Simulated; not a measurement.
**Magnetic state of FeAgO2 from several starts**

Aim: find out whether FeAgO2 carries moments, and which collinear order costs least.

Program: an electronic-structure code. Level of theory: PBE with U = 4.5 eV on Fe d; plane-wave spin-polarised DFT, collinear, default PAW files, self-consistent single point. Results are calculated unless marked as measured.

This is a report of a sequence of runs, with most program output left out.

In doubt: couplings from runs with rigid moments are approximate, which bears on exchange couplings and what follows from them.

## 1. Set-up

Symmetry: R-3m, No. 166, trigonal system. The conventional cell has a = 3.039 Å, b = 3.039 Å, c = 18.590 Å, α = 90.00°, β = 90.00°, γ = 120.00°. Nearest to Fe lie 6 O at 2.04 Å. Ag has 2 O at 2.07 Å nearest. Nearest to O lie 3 Fe at 2.04 Å and 1 Ag at 2.07 Å. Farther neighbours and most contacts between anions are not listed.

## 2. Order 1, typed as ferro +

The density is converged from the given moments; the state reached depends on that start.

All moments start parallel, the simplest order.

Contents of input.yaml:

```yaml
crystal:
  lattice:
    - [1.51955, 0.8773126015, 6.1966666667]
    - [-1.51955, 0.8773126015, 6.1966666667]
    - [0.0, -1.7546252031, 6.1966666667]
  atoms:
    - { symbol: Fe, position: [0.5, 0.5, 0.5], spin: 4.0 }
    - { symbol: Ag, position: [0.0, 0.0, 0.0] }
    - { symbol: O, position: [0.1112, 0.1112, 0.1112] }
    - { symbol: O, position: [0.8888, 0.8888, 0.8888] }
magnetization:
  spin_polarized: true
kpoints:
  mp_grid: { grid: [10, 10, 10] }
hamiltonian:
  xc: pbe
  hubbard: { sites: [{ species: Fe, l: d, u_eff: 4.5 }] }
scf:
  occupations: { method: fermi_dirac, width: 0.1 }
checkpoint:
  write: ground.run
  compress: false
  write_wavefunctions: false
  write_every: 100000
```

Command:

```
dft run input.yaml --threads 2 --pin off --max-ram 5120MiB --backend cpu --events-out ev --progress --plain --runs-dir out
```

It took 13 s on 2 threads of Arm Neoverse V2, shared host; peak memory 0.58 GiB; 24 s of CPU time.

Site moment by atom:

| atom | site moment (μB) |
| --- | --- |
| Fe1 | 3.95 |
| Ag2 | 0.04 |
| O3 | 0.29 |
| O4 | 0.29 |

The run ends ferromagnetic, with moments up to 3.95 μB.

## 3. Run 2 (antiferro q=(0,1/2,1/2) +−)

Wavevectors q are in fractions of the reciprocal vectors of the first cell as typed.

Opposed moments come next; the k mesh has the same density, so that energies compare.

The shells start from the occupation matrices of the lowest run so far, in the hope that the orders share one orbital state.

This order needs a doubled cell of 8 atoms.

Contents of input.yaml:

```yaml
crystal:
  lattice:
    - [1.51955, 0.8773126015, 6.1966666667]
    - [-3.0391, 1.754625203, 12.3933333334]
    - [-1.51955, -0.8773126016, 12.3933333334]
  atoms:
    - { symbol: Fe, position: [0.5, 0.0, 0.5], spin: 4.0 }
    - { symbol: Fe, position: [0.5, 0.5, 0.5], spin: -4.0 }
    - { symbol: Ag, position: [0.0, 0.0, 0.0] }
    - { symbol: Ag, position: [0.0, 0.5, 0.0] }
    - { symbol: O, position: [0.1112, 0.0, 0.1112] }
    - { symbol: O, position: [0.1112, 0.5, 0.1112] }
    - { symbol: O, position: [0.8888, 0.0, 0.8888] }
    - { symbol: O, position: [0.8888, 0.5, 0.8888] }
magnetization:
  spin_polarized: true
kpoints:
  mp_grid: { grid: [10, 5, 10] }
hamiltonian:
  xc: pbe
  hubbard:
    occupation_matrices:
      a0_more:
        matrix:
          - [0.9974, 0.0, 0.0, 0.0, 0.0]
          - [0.0, 0.9956, 0.0, 0.0, -0.0021]
          - [0.0, 0.0, 0.9956, -0.0021, 0.0]
          - [0.0, 0.0, -0.0021, 0.996, 0.0]
          - [0.0, -0.0021, 0.0, 0.0, 0.996]
      a0_less:
        matrix:
          - [0.0603, 0.0, 0.0, 0.0, 0.0]
          - [0.0, 0.2113, 0.0, 0.0, 0.1071]
          - [0.0, 0.0, 0.2113, 0.1071, 0.0]
          - [0.0, 0.0, 0.1071, 0.1659, 0.0]
          - [0.0, 0.1071, 0.0, 0.0, 0.1659]
    sites:
      - { site: 0, l: d, u_eff: 4.5, starting_ns: [{ spin: up, occupation_matrix: a0_more }, { spin: down, occupation_matrix: a0_less }] }
      - { site: 1, l: d, u_eff: 4.5, starting_ns: [{ spin: up, occupation_matrix: a0_less }, { spin: down, occupation_matrix: a0_more }] }
scf:
  occupations: { method: fermi_dirac, width: 0.1 }
  lower_state_search: "off"
checkpoint:
  write: ground.run
  compress: false
  write_wavefunctions: false
  write_every: 100000
```

Run time: 37 s. Hardware: 2 threads; peak memory 1.5 GiB; 72 s of CPU time.

Site moment by atom:

| atom | site moment (μB) |
| --- | --- |
| Fe1 | 3.93 |
| Fe2 | -3.93 |
| Ag3 | 0.00 |
| Ag4 | 0.00 |
| O5 | -0.09 |
| O6 | 0.09 |
| O7 | -0.09 |
| O8 | 0.09 |

The run ends antiferromagnetic, with moments up to 3.93 μB, 7.18 meV an atom below the first run in free energy.

## 4. Order 3, typed as antiferro q=(0,0,1/2) +−

The shells start from the occupation matrices of the lowest run so far, in the hope that the orders share one orbital state.

This order needs a doubled cell of 8 atoms.

This run holds the same structure in another cell (b 12.881 → 6.440 Å, c 12.517 → 12.881 Å, α 13.6 → 27.3°, β 23.9 → 27.3°).

Contents of input.yaml:

```yaml
crystal:
  lattice:
    - [1.51955, 0.8773126015, 6.1966666667]
    - [-1.51955, 0.8773126015, 6.1966666667]
    - [0.0, -3.5092504062, 12.3933333334]
  atoms:
    - { symbol: Fe, position: [0.5, 0.5, 0.25], spin: 4.0 }
    - { symbol: Fe, position: [0.5, 0.5, 0.75], spin: -4.0 }
    - { symbol: Ag, position: [0.0, 0.0, 0.0] }
    - { symbol: Ag, position: [0.0, 0.0, 0.5] }
    - { symbol: O, position: [0.1112, 0.1112, 0.0556] }
    - { symbol: O, position: [0.1112, 0.1112, 0.5556] }
    - { symbol: O, position: [0.8888, 0.8888, 0.4444] }
    - { symbol: O, position: [0.8888, 0.8888, 0.9444] }
magnetization:
  spin_polarized: true
kpoints:
  mp_grid: { grid: [10, 10, 5] }
hamiltonian:
  xc: pbe
  hubbard:
    occupation_matrices:
      a0_more:
        matrix:
          - [0.9971, -0.0004, -0.0002, 0.0, -0.0001]
          - [-0.0004, 0.9939, 0.0005, 0.0, -0.0027]
          - [-0.0002, 0.0005, 0.9933, -0.0027, 0.0]
          - [0.0, 0.0, -0.0027, 0.9955, -0.0001]
          - [-0.0001, -0.0027, 0.0, -0.0001, 0.9954]
      a0_less:
        matrix:
          - [0.0666, 0.0028, 0.0016, -0.0015, -0.0025]
          - [0.0028, 0.2102, -0.0076, -0.0001, 0.1027]
          - [0.0016, -0.0076, 0.219, 0.1028, -0.0001]
          - [-0.0015, -0.0001, 0.1028, 0.1677, -0.0028]
          - [-0.0025, 0.1027, -0.0001, -0.0028, 0.1645]
    sites:
      - { site: 0, l: d, u_eff: 4.5, starting_ns: [{ spin: up, occupation_matrix: a0_more }, { spin: down, occupation_matrix: a0_less }] }
      - { site: 1, l: d, u_eff: 4.5, starting_ns: [{ spin: up, occupation_matrix: a0_less }, { spin: down, occupation_matrix: a0_more }] }
scf:
  occupations: { method: fermi_dirac, width: 0.1 }
  lower_state_search: "off"
checkpoint:
  write: ground.run
  compress: false
  write_wavefunctions: false
  write_every: 100000
```

Wall time 56 s (2 threads); peak memory 2.1 GiB; 1.8 min of CPU time.

Site moment by atom:

| atom | site moment (μB) |
| --- | --- |
| Fe1 | 3.93 |
| Fe2 | -3.93 |
| Ag3 | 0.00 |
| Ag4 | 0.00 |
| O5 | 0.09 |
| O6 | -0.09 |
| O7 | 0.09 |
| O8 | -0.09 |

The run ends antiferromagnetic, with moments up to 3.93 μB, 6.70 meV an atom below the first run in free energy.

## 5. Start 4: antiferro q=(1/2,1/2,1/2) +−

The shells start from the occupation matrices of the lowest run so far, in the hope that the orders share one orbital state.

This order needs a doubled cell of 8 atoms.

This run holds the same structure in another cell (a 6.440 → 12.881 Å, b 6.440 → 12.517 Å, c 12.881 → 12.517 Å, α 27.3 → 13.9°, β 27.3 → 13.6°, γ 27.3 → 13.6°).

input.yaml, the sections that differ from step 4:

```yaml
crystal:
  lattice:
    - [3.0391, 1.754625203, 12.3933333334]
    - [0.0, 1.754625203, 12.3933333334]
    - [1.51955, -0.8773126016, 12.3933333334]
  atoms:
    - { symbol: Fe, position: [0.75, 0.5, 0.5], spin: 4.0 }
    - { symbol: Fe, position: [0.25, 0.5, 0.5], spin: -4.0 }
    - { symbol: Ag, position: [0.0, 0.0, 0.0] }
    - { symbol: Ag, position: [0.5, 0.0, 0.0] }
    - { symbol: O, position: [0.9444, 0.1112, 0.1112] }
    - { symbol: O, position: [0.4444, 0.1112, 0.1112] }
    - { symbol: O, position: [0.5556, 0.8888, 0.8888] }
    - { symbol: O, position: [0.0556, 0.8888, 0.8888] }
kpoints:
  mp_grid: { grid: [5, 10, 10] }
# magnetization, hamiltonian, scf, checkpoint: as in step 4
```

It took 61 s on 2 threads; peak memory 2.1 GiB; 2 min of CPU time.

The run ends antiferromagnetic, with moments up to 3.95 μB, 1.80 meV an atom below the first run in free energy.

## 6. Start 5: ferro +

An open shell under U can end in several orbital states, so this order is run again from the occupation matrices of the lowest run so far.

Contents of input.yaml:

```yaml
crystal:
  lattice:
    - [1.51955, 0.8773126015, 6.1966666667]
    - [-1.51955, 0.8773126015, 6.1966666667]
    - [0.0, -1.7546252031, 6.1966666667]
  atoms:
    - { symbol: Fe, position: [0.5, 0.5, 0.5], spin: 4.0 }
    - { symbol: Ag, position: [0.0, 0.0, 0.0] }
    - { symbol: O, position: [0.1112, 0.1112, 0.1112] }
    - { symbol: O, position: [0.8888, 0.8888, 0.8888] }
magnetization:
  spin_polarized: true
kpoints:
  mp_grid: { grid: [10, 10, 10] }
hamiltonian:
  xc: pbe
  hubbard:
    occupation_matrices:
      a0_more:
        matrix:
          - [0.9971, -0.0004, -0.0002, 0.0, -0.0001]
          - [-0.0004, 0.9939, 0.0005, 0.0, -0.0027]
          - [-0.0002, 0.0005, 0.9933, -0.0027, 0.0]
          - [0.0, 0.0, -0.0027, 0.9955, -0.0001]
          - [-0.0001, -0.0027, 0.0, -0.0001, 0.9954]
      a0_less:
        matrix:
          - [0.0666, 0.0028, 0.0016, -0.0015, -0.0025]
          - [0.0028, 0.2102, -0.0076, -0.0001, 0.1027]
          - [0.0016, -0.0076, 0.219, 0.1028, -0.0001]
          - [-0.0015, -0.0001, 0.1028, 0.1677, -0.0028]
          - [-0.0025, 0.1027, -0.0001, -0.0028, 0.1645]
    sites:
      - { site: 0, l: d, u_eff: 4.5, starting_ns: [{ spin: up, occupation_matrix: a0_more }, { spin: down, occupation_matrix: a0_less }] }
scf:
  occupations: { method: fermi_dirac, width: 0.1 }
  lower_state_search: "off"
checkpoint:
  write: ground.run
  compress: false
  write_wavefunctions: false
  write_every: 100000
```

Run time: 63 s. Hardware: 2 threads; peak memory 1.4 GiB.

The run ends ferromagnetic, with moments up to 3.95 μB.

It ends on the same state as the earlier run of this order.

## 7. The states side by side

Lowest of the starts tried; no proof of the ground state. Ranking, by row:

| typed order | final state | order kept | energy over the lowest (meV an atom) | energy (meV a magnetic atom) | largest moment (μB) | net moment (μB a cell) | atoms |
| --- | --- | --- | --- | --- | --- | --- | --- |
| antiferro q=(0,1/2,1/2) +- | antiferromagnetic | yes | 0 | 0 | 3.927 | 0 | 8 |
| antiferro q=(0,0,1/2) +- | antiferromagnetic | yes | 0.476 | 1.905 | 3.927 | 0 | 8 |
| antiferro q=(1/2,1/2,1/2) +- | antiferromagnetic | yes | 5.373 | 21.49 | 3.947 | 0 | 8 |
| ferro + | ferromagnetic | yes | 7.176 | 28.71 | 3.95 | 4.999 | 4 |

## 8. Check by the couplings

Couplings from a run on the lowest state (rigid moments), the nearest shells, then any above a tenth of the largest J:

| pair | distance (Å) | mean J (meV) | range within the shell (meV) |
| --- | --- | --- | --- |
| Fe–Fe | 3.04 | -8.12 | 0.047 |
| Fe–Fe | 5.26 | -0.777 | 0 |
| Fe–Fe | 6.08 | -1.31 | 0.029 |
| Fe–Fe | 6.44 | -0.357 | 0.0090 |
| Fe–Fe | 7.12 | -0.0769 | 0.0071 |
| Fe–Fe | 7.74 | -0.121 | 0.017 |
| Fe–Fe | 8.04 | -0.0325 | 0.023 |
| Fe–Fe | 8.86 | -0.0753 | 0 |

With E = −Σ J e·e over ordered pairs, summed pair by pair out to 11.16 Å, the orders cost (meV a magnetic atom):

| typed order | self-consistent | from the couplings |
| --- | --- | --- |
| antiferro q=(0,1/2,1/2) +- | 0.0 | 0.0 |
| antiferro q=(0,0,1/2) +- | 1.9 | 1.5 |
| antiferro q=(1/2,1/2,1/2) +- | 21.5 | 66.8 |
| ferro + | 28.7 | 78.1 |

## 9. Outcome

| Property | Result |
| --- | --- |
| lowest state found | antiferromagnetic (typed antiferro q=(0,1/2,1/2) +−) |
| largest site moment in that state | 3.93 μB |
| net moment a cell in that state | 0 μB |
| next state | antiferromagnetic, 1.91 meV a magnetic atom higher |

**Reading.** Of the runs that finished, the antiferromagnetic state from the start «antiferro q=(0,1/2,1/2) +−» lies lowest, with moments up to 3.93 μB, 1.9 meV a magnetic atom below the next, another antiferromagnetic state. The two lowest states lie so close that the mesh, the functional or spin–orbit coupling could swap them. The moments on Fe change by no more than 1 % between the orders, so they keep their size. A coupling run on the lowest state with moments reads a negative rotation (-24 meV a cell at q = (0.20, 0.00, 0.30) of its cell, a point of a coarse mesh), so another order, collinear or not, may lie lower; for orders in the ranking the self-consistent energies outweigh this reading. The couplings rank the orders as the self-consistent runs do, but miss their sizes by more than the largest.

**Limits.** Only 4 distinct collinear end states were compared; further patterns, canted and longer-period orders are not in the ranking. The cell is a database entry; whether it is the phase that this substance takes at low temperature was not checked, so the results belong to this structure alone. The program's own search for lower states was off in the run that this rests on.

[Logs and program files are shortened in this print: banners, set-up blocks, solver, clock and traceback lines can be left out without a mark of their own.]

[Logs are printed without paths, hosts, clocks, repeated set-up lines and the standing remarks that a program may print on its own settings, such as how far it seeks lower states.]

[Hosts, paths, dates, database ids (printed as entryN), source tags and the programs' standing remarks are cut or masked in the printed files.]

[Where a cell is said to come from a database of computed structures, the database is the Materials Project.]
